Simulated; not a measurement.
**C_i (10-fold void) in C (Fd-3m), charge +1**

How does the lattice of C (Fd-3m) respond to C_i (10-fold void) at charge +1, and which states lie at the filling edge? The model is a cell of 128 host atoms with 1 C put in.

Method: plane-wave PAW DFT, PBEsol and HSE06; relaxation and single points of a defect supercell at fixed charge in a uniform background.

Most raw output is cut from this account.

In doubt: a hybrid run on one k-point (steps 3, 4), which bears on gaps, levels and energies.

**1. Set-up**

The cell holds 129 atoms: 129 C. Cell: a = 10.052 Å, b = 10.052 Å, c = 10.052 Å, α = 60.0°, β = 60.0°, γ = 60.0°. It derives from C (space group Fd-3m). Nearest the centre at fractional (0.188, 0.688, 0.688): C129 at 0.00 Å, C61 at 1.54 Å, C55 at 1.54 Å, C31 at 1.54 Å, C63 at 1.54 Å, C54 at 1.78 Å, C56 at 1.78 Å, C62 at 1.78 Å. The cell carries charge +1.

Screening for the image-charge correction: ε∞ = 5.87, ε0 = 5.87, from a response run on this crystal (DFPT, PBEsol) at that run's own cell.

The cell's shortest repeat is 10.1 Å.

The run is spin-polarised, with the moment locked to 1 μB.

**2. Geometry, PBEsol**

Random displacements of about 0.05 Å break the site symmetry at the start, so that the relaxation can reach a distorted minimum if there is one. Forces are taken at one point at (¼, ¼, ¼). The cell holds 1 electron fewer than the neutral one, with a uniform background that keeps it neutral on the whole. The electron count is odd, so at least one spin is unpaired; this run locks the moment at 1 μB.

qp1_M1.relax/input.yaml reads:

```yaml
crystal:
  lattice:
    - [0.0, 1.77688093, 1.77688093]
    - [1.77688093, 0.0, 1.77688093]
    - [1.77688093, 1.77688093, 0.0]
  atoms:
    - { symbol: C, position: [0.0, 0.0, 0.0] }
    - { symbol: C, position: [0.25, 0.25, 0.25] }
  supercell: [4, 4, 4]
  defects: [{ interstitial: { symbol: C, position: [0.1875, 0.6875, 0.6875] } }]
total_charge: 1
basis:
  ecutwfc: 420
  xc_grid: 2
hamiltonian:
  xc: pbesol
  pseudopotentials: { kind: paw, paw: { folder: soft_1 }, xc_functional: pbe }
kpoints:
  mp_grid: { grid: [1, 1, 1], shift: [0.25, 0.25, 0.25] }
magnetization:
  spin_polarized: true
  initial_magnetization: 1
  spin_locking: { lock_magnetization: hard }
scf:
  occupations: { method: fixed }
  max_iter: 80
output:
  forces: true
  charged_corrections:
    epsilon: 5.87
    static_epsilon: 5.87
    defect_position: [0.1875, 0.6875, 0.6875]
relax:
  f_tol: 0.02
  max_steps: 60
  random_displacement: { amplitude: 0.05, seed: 6622 }
checkpoint:
  write: "../qp1_M1.relax.run"
  compress: false
  write_wavefunctions: true
  write_every: 100000
```

On the command line:

```bash
> dft run input.yaml --threads 8 --pin off --max-ram 18841MiB --backend cpu --events-out ev --progress --plain --runs-dir out
```

The job ended after 4.4 min (8 threads of Arm Neoverse V1, shared host; peak memory 3.4 GiB).

Step by step:

| step | energy less that of the first step (eV) | largest force component (eV/Å) |
| --- | --- | --- |
| 1 | 0.0000 | 7.6419 |
| 2 | -7.6770 | 4.3360 |
| 3 | -10.3294 | 3.1351 |
| 4 | -11.4417 | 5.8321 |
| 5 | -13.2364 | 8.6114 |
| 6 | -14.8563 | 5.6640 |
| 7 | -16.6845 | 4.2565 |
| 8 | -17.4435 | 0.8109 |
| 9 | -17.4752 | 0.7499 |
| 10 | -17.4639 | 0.8549 |
| 11 | -17.4986 | 0.0693 |
| 12 | -17.4987 | 0.0422 |
| 13 | -17.4988 | 0.0164 |

Relaxation step 10 was tried and not accepted.

The atoms that moved most (Å, from the sites as typed, ahead of the random displacement, the mean shift of all atoms taken out):

| atom | dx | dy | dz | length |
| --- | --- | --- | --- | --- |
| C129 | -0.001 | 0.000 | -1.118 | 1.118 |
| C24 | 0.007 | 0.003 | -0.629 | 0.629 |
| C55 | -0.026 | 0.081 | 0.212 | 0.229 |
| C31 | 0.017 | -0.087 | 0.209 | 0.227 |
| C17 | 0.026 | 0.084 | -0.187 | 0.207 |
| C23 | -0.019 | -0.086 | -0.177 | 0.198 |
| C30 | -0.009 | -0.064 | 0.113 | 0.130 |
| C56 | 0.009 | 0.063 | 0.111 | 0.128 |

The largest force component ends at 0.0164 eV/Å, within the tolerance of 0.02 eV/Å. The energy fell by 17.50 eV, counted from the randomly displaced start.

Neighbours of C129 at the end:

| atom | distance (Å) |
| --- | --- |
| C24 | 1.287 |
| C31 | 1.402 |
| C55 | 1.403 |
| C32 | 2.174 |
| C54 | 2.176 |
| C23 | 2.178 |
| C17 | 2.189 |
| C56 | 2.213 |
| C30 | 2.215 |

Among the bonds that opened: C24–C31 1.54 to 2.18 Å; C24–C55 1.54 to 2.19 Å.

Among the atoms that came to bonding distance: C24–C129 1.29 Å (from 1.78).

**3. Geometry, HSE06**

A change of functional changes the forces, most of all where a carrier localises, so the structure is relaxed again under HSE06.

qp1_M1.hrelax/input.yaml reads:

```yaml
crystal:
  checkpoint: "../qp1_M1.relax.run"
  host: checkpoint
total_charge: 1
basis:
  ecutwfc: 420
  xc_grid: 2
hamiltonian:
  xc: hse06
  pseudopotentials: { kind: paw, paw: { folder: soft_1 } }
kpoints:
  mp_grid: { grid: [1, 1, 1], shift: [0.25, 0.25, 0.25] }
magnetization:
  spin_polarized: true
  initial_magnetization: 1
  spin_locking: { lock_magnetization: hard }
scf:
  occupations: { method: fixed }
  max_iter: 80
output:
  forces: true
  charged_corrections:
    epsilon: 5.87
    static_epsilon: 5.87
    defect_position: [0.1875, 0.6875, 0.6875]
relax:
  f_tol: 0.03
  max_steps: 40
  escape_saddle: false
checkpoint:
  read: "../qp1_M1.relax.run"
  write: "../qp1_M1.hrelax.run"
  compress: false
  write_wavefunctions: true
  write_every: 100000
```

Wall time 24 min (8 threads); peak memory 5.2 GiB.

No atom moved by 0.005 Å in the relaxation.

The largest force component ends at 0.0235 eV/Å, within the tolerance of 0.03 eV/Å. The energy fell by 0.00 eV.

Neighbours of C129 at the end:

| atom | distance (Å) |
| --- | --- |
| C24 | 1.278 |
| C31 | 1.403 |
| C55 | 1.404 |
| C23 | 2.175 |
| C32 | 2.175 |
| C54 | 2.177 |
| C17 | 2.185 |
| C56 | 2.215 |
| C30 | 2.217 |

**4. Levels and charges at this geometry**

This run also reports how far each state near the gap is spread, and the spin density at the nuclei.

qp1_M1.hybq/input.yaml reads:

```yaml
crystal:
  checkpoint: "../qp1_M1.hrelax.run"
  host: checkpoint
total_charge: 1
basis:
  ecutwfc: 420
  xc_grid: 2
hamiltonian:
  xc: hse06
  pseudopotentials: { kind: paw, paw: { folder: soft_1 } }
kpoints:
  mp_grid: { grid: [1, 1, 1], shift: [0.25, 0.25, 0.25] }
magnetization:
  spin_polarized: true
  initial_magnetization: 1
  spin_locking: { lock_magnetization: hard }
scf:
  occupations: { method: fixed }
  max_iter: 80
output:
  forces: true
  charged_corrections:
    epsilon: 5.87
    static_epsilon: 5.87
    defect_position: [0.1875, 0.6875, 0.6875]
  eigenvalues: true
  eigenstates: { localisation: true }
  populations: true
  efg: {}
  write_density: true
  write_potential: true
  volumetric_format: npy
checkpoint:
  read: "../qp1_M1.hrelax.run"
  write: "../qp1_M1.hybq.run"
  compress: false
  write_wavefunctions: false
  write_every: 100000
```

Elapsed: 6.5 min, on 8 threads; peak memory 5.2 GiB; 49 min of CPU time.

States next to the filling edge at the first k-point, on the run's own zero (eigenstates.tsv). The participation number counts the atoms that a state is spread over, of 129; bands count from 0.

| spin | band | energy (eV) | occupation | participation | largest share on | share |
| --- | --- | --- | --- | --- | --- | --- |
| down | 251 | 11.490 | 1.00 | 118.5 | C17 | 0.01 |
| down | 252 | 11.655 | 1.00 | 121.5 | C70 | 0.01 |
| down | 253 | 11.739 | 1.00 | 124.8 | C65 | 0.01 |
| down | 254 | 12.257 | 1.00 | 122.4 | C67 | 0.01 |
| down | 255 | 12.729 | 1.00 | 122.6 | C99 | 0.01 |
| down | 256 | 12.813 | 1.00 | 125.5 | C69 | 0.01 |
| down | 257 | 15.536 | 0.00 | 6.6 | C129 | 0.27 |
| down | 258 | 15.964 | 0.00 | 6.9 | C24 | 0.27 |
| down | 259 | 18.741 | 0.00 | 104.6 | C129 | 0.03 |
| down | 260 | 18.777 | 0.00 | 114.8 | C23 | 0.02 |
| down | 261 | 18.969 | 0.00 | 121.2 | C128 | 0.01 |
| up | 252 | 11.636 | 1.00 | 120.7 | C70 | 0.01 |
| up | 253 | 11.731 | 1.00 | 124.4 | C65 | 0.01 |
| up | 254 | 12.230 | 1.00 | 120.4 | C129 | 0.01 |
| up | 255 | 12.677 | 1.00 | 110.1 | C24 | 0.04 |
| up | 256 | 12.801 | 1.00 | 125.4 | C69 | 0.01 |
| up | 257 | 13.296 | 1.00 | 9.0 | C129 | 0.23 |
| up | 258 | 14.878 | 0.00 | 6.9 | C129 | 0.26 |
| up | 259 | 18.709 | 0.00 | 82.9 | C129 | 0.04 |
| up | 260 | 18.754 | 0.00 | 106.4 | C23 | 0.03 |
| up | 261 | 18.962 | 0.00 | 121.2 | C128 | 0.01 |
| up | 262 | 18.990 | 0.00 | 119.8 | C18 | 0.01 |

Under HSE06 at one point at (¼, ¼, ¼), the highest filled state is spin up, spread over 9 of 129 atoms, and the lowest empty one, 1.58 eV above it, is spin up, spread over 7 of 129 atoms.

Valence electrons by atom (Löwdin), nearest atoms first, with the excess over far atoms of the same element, which can also hold differences between inequivalent host sites (the log counts sites from 0):

| atom | distance from the centre (Å) | electrons | excess |
| --- | --- | --- | --- |
| C129 | 1.12 | 3.821 | -0.159 |
| C31 | 1.49 | 3.968 | -0.012 |
| C55 | 1.49 | 3.971 | -0.009 |
| C61 | 1.60 | 3.990 | 0.009 |
| C63 | 1.60 | 3.989 | 0.009 |
| C32 | 1.81 | 3.962 | -0.018 |
| C54 | 1.81 | 3.964 | -0.016 |
| C62 | 1.83 | 3.984 | 0.003 |

The largest moments in the atoms' spheres: C24 0.13, C129 0.13, C120 0.02, C56 0.02, C30 0.02, C10 0.02 μB.

Isotropic hyperfine couplings from the contact spin densities (Fermi contact term with core polarisation, no dipolar part), the largest:

| atom | isotope | distance from the centre (Å) | contact spin density (e/Å³) | A (MHz) |
| --- | --- | --- | --- | --- |
| C24 | 13C | 2.40 | 0.204 | 34.0 |
| C129 | 13C | 1.12 | 0.196 | 32.7 |
| C10 | 13C | 4.08 | 0.189 | 31.5 |
| C30 | 13C | 1.84 | 0.189 | 31.5 |
| C56 | 13C | 1.84 | 0.156 | 26.0 |
| C120 | 13C | 4.07 | 0.155 | 25.9 |
| C31 | 13C | 1.49 | 0.141 | 23.5 |
| C17 | 13C | 3.15 | 0.133 | 22.1 |
| C55 | 13C | 1.49 | 0.117 | 19.5 |
| C23 | 13C | 3.14 | 0.109 | 18.2 |

Spin density in the ab plane at fractional z = 0.688, through the centre, with atoms of C within 0.45 Å of it.

Ten even steps from '0' (-0.01 e/Å³) to '9' (0.20 e/Å³), each cell a mean:
```
0000000000000000000000000000
0000000000000000000000000000
0000000000000000000000000000
0000000000000000000000000000
1000000000000000000000000000
0000000000000000000000000000
0110000000000000000000000000
1254100000000000000000000000
0269500000000000000000000000
0036610000000000000000000000
0002210000000000000000000000
0000100100000000000000000000
0100000010000000000000000000
0000000000000000000000000000
0000000000000000000000000000
0000000000000000000000000000
0000000000000000000000000000
0000000000000000000000000000
0000000000000000000000000000
0000000000000000000000000000
0000000000000000000000000000
0000000000000000000000000000
0000000000000000000000000000
0000000000000000000000000000
```
Columns run along a (10.1 Å), rows up along b (10.1 Å). Atoms in or near the plane, at fractional coordinates: C at (0.01, 0.77), C at (0.27, 0.51).

Valence density in the ab plane at fractional z = 0.688, through the centre, with atoms of C within 0.45 Å of it. It is the smooth field of the valence electrons, not physical close to the nuclei.

Ten even steps from '_' (0.1 e/Å³) to '@' (1.8 e/Å³), each cell a mean:
```
--++--..____..--++--..____..--++--..____..--++--..____..
__..::..________..::..________..::..________..::..______
........__________..____________..____________....__....
++--......::----::........::::::..__....::::........::==
@@%%--....::++##**::....::++##++::....::++##++::....::**
##@@++::__..--##%%==..__..==##%%==..__..==%%%%==..__..--
--++++--..__..--++==..____..--++==..____..--++--..______
__::====::______..::..________..::..________::::..______
____::--==::..........__________..____________..________
........--====--::........::::::..__..::::::....__....::
**--..__..::++####==....::++##++::....::++##++::....--++
%%**::______::**@@##::__..--##%%==..__..==%%##--..__::++
==++::________::++++::____..--++==..____..--++--..____::
..::..__________..::..________..::..______........______
__________________....__________..____________..________
::....__..::--::....__..::::::....__....::::....__....::
##++::....::++##++::....::++##++::....::++##++::....::++
%%%%==..__..==%%%%==..__..==%%%%==..__..==%%%%==..__..==
--++--..____..--++--..____..--++--..____..--++--..____..
..::::..________......________..::..________..::..______
____..____________..____________..____________..________
--::..__....--::::..__....::::....__....::::....__..::--
##++::....::++##++::....::++##++::....::++##++::....::++
%%%%==..__..==%%%%==..__..==%%%%==..__..==%%%%==..__..--
```
Columns run along a (10.1 Å), rows up along b (10.1 Å). Atoms in or near the plane, at fractional coordinates: C at (0.01, 0.77), C at (0.27, 0.51).

Electrostatic potential energy in the ab plane at fractional z = 0.688, through the centre, with atoms of C within 0.45 Å of it. With pseudopotentials it is smooth inside the atoms' cores, unlike the true potential.

Values in eV, 13 rows by 16 columns, each cell a mean:
```
  7   8  14  14   7   8  14  14   7   9  14  14   7   8  14  13
  9  12  13  12  12  13  13  12  13  13  14  12  13  13  12   8
-16   2  12   4 -10   7  13   4  -8   9  13   4  -8   9  13  -2
  0   1  11  12   1   5  14  12   1   6  14  12   0   5  14  12
 13   6   1  10  12  12  13  14  13  13  14  14  13  13  14  14
  5  12   8   4  -8   5  12   6  -2  10  13   5   0  11  12   4
 -5   9  14  11  -5  -6  12  10  -6   3  14   9  -7   6  13   6
 12  12  14  14  13  11  13  14  13  12  14  14  13  12  14  14
  6  12  13   7   5  12  13   7   5  12  13   8   6  12  13   8
-12   5  14   7 -11   5  14   7 -11   5  14   7 -12   5  14   7
 11  10  14  14  11  11  14  14  11  11  14  14  11  11  14  14
 10  13  13  10  10  13  13  10  10  13  13  10  10  13  13  10
-14   6  13   5 -13   6  14   5 -12   6  14   5 -13   6  13   5
```
Columns run along a (10.1 Å; values clipped at the 3rd and 97th percentile), rows up along b (10.1 Å). Atoms in or near the plane, at fractional coordinates: C at (0.01, 0.77), C at (0.27, 0.51).

From the caveats of place-levels on the HSE06 run of this state at one point at (¼, ¼, ¼), each cut to its opening words:

- charge +1 (1 μB): how wide its charge is, is not read beside other atoms or cores, and a band state would take no correction
- charge +1 (1 μB): its displacements don't fall off away from the defect: farther atoms stand 0.013 Å off the host's places
- charge +1 (1 μB): flagged: stability check not made

**5. What came out**

```
charge                                                                 : +1
total moment                                                           : 1.00 μB, locked in the input
energy gained in the first finished relaxation of this state as set up : 17.50 eV, from the start as set up
largest displacement from the places given at the start (HSE06)        : 1.13 Å, counted against the far atoms
neighbours of C129 (HSE06)                                             : C 1.28, C 1.40, C 1.40, C 2.17, C 2.17, C 2.18, C 2.19, C 2.21, C 2.22 Å
correction by place-levels, image charge and alignment (HSE06)         : 0.47 eV
highest filled state at the first k-point                              : spin up, spread over 9 of 129 atoms
lowest empty state at the first k-point                                : 1.58 eV above it, spin up, spread over 7 of 129 atoms
largest moment in an atom's sphere                                     : 0.13 μB on C24, 2.4 Å from the centre; 1 other comes within a tenth of that
largest contact hyperfine coupling                                     : 34 MHz (13C, C24)
```

What this shows: At charge +1 the cell relaxes by 17.50 eV from its start (a figure that depends in part on that start) in its first finished relaxation; after the last one (HSE06) atoms stand up to 1.13 Å from the places given at the start; at the first k-point the highest filled state is spread over 9 of 129 atoms and the lowest empty one lies 1.58 eV above it. place-levels (HSE06) holds charge +1 at 1 μB, and puts (+2/+1) at -0.42 eV (with band filling) and (+1/0) at 1.63 eV above the valence top, with a gap of 5.29 eV. The energy fell by 17.499 eV from the randomly displaced start; against the sites as typed, C129 ends farthest off, by 1.12 Å, once the mean shift is taken out. C129 ends 1.12 Å from where it was put, so the defect's name tells the start alone. What this leaves open: one k-point off the zone centre stands for the whole zone.

[Logs are printed without paths, hosts, clocks, repeated set-up lines and the standing remarks that a program may print on its own settings, such as how far it seeks lower states.]

[Hosts, paths, dates, database ids (printed as entryN), source tags and the programs' standing remarks are cut or masked in the printed files.]

[A defect's name tells the site on which it was built; relaxed atoms can leave that site.]

[For some hosts the program warned that the k-mesh of the response run may be too coarse for force constants and the static dielectric constant; such warnings are not shown here.]
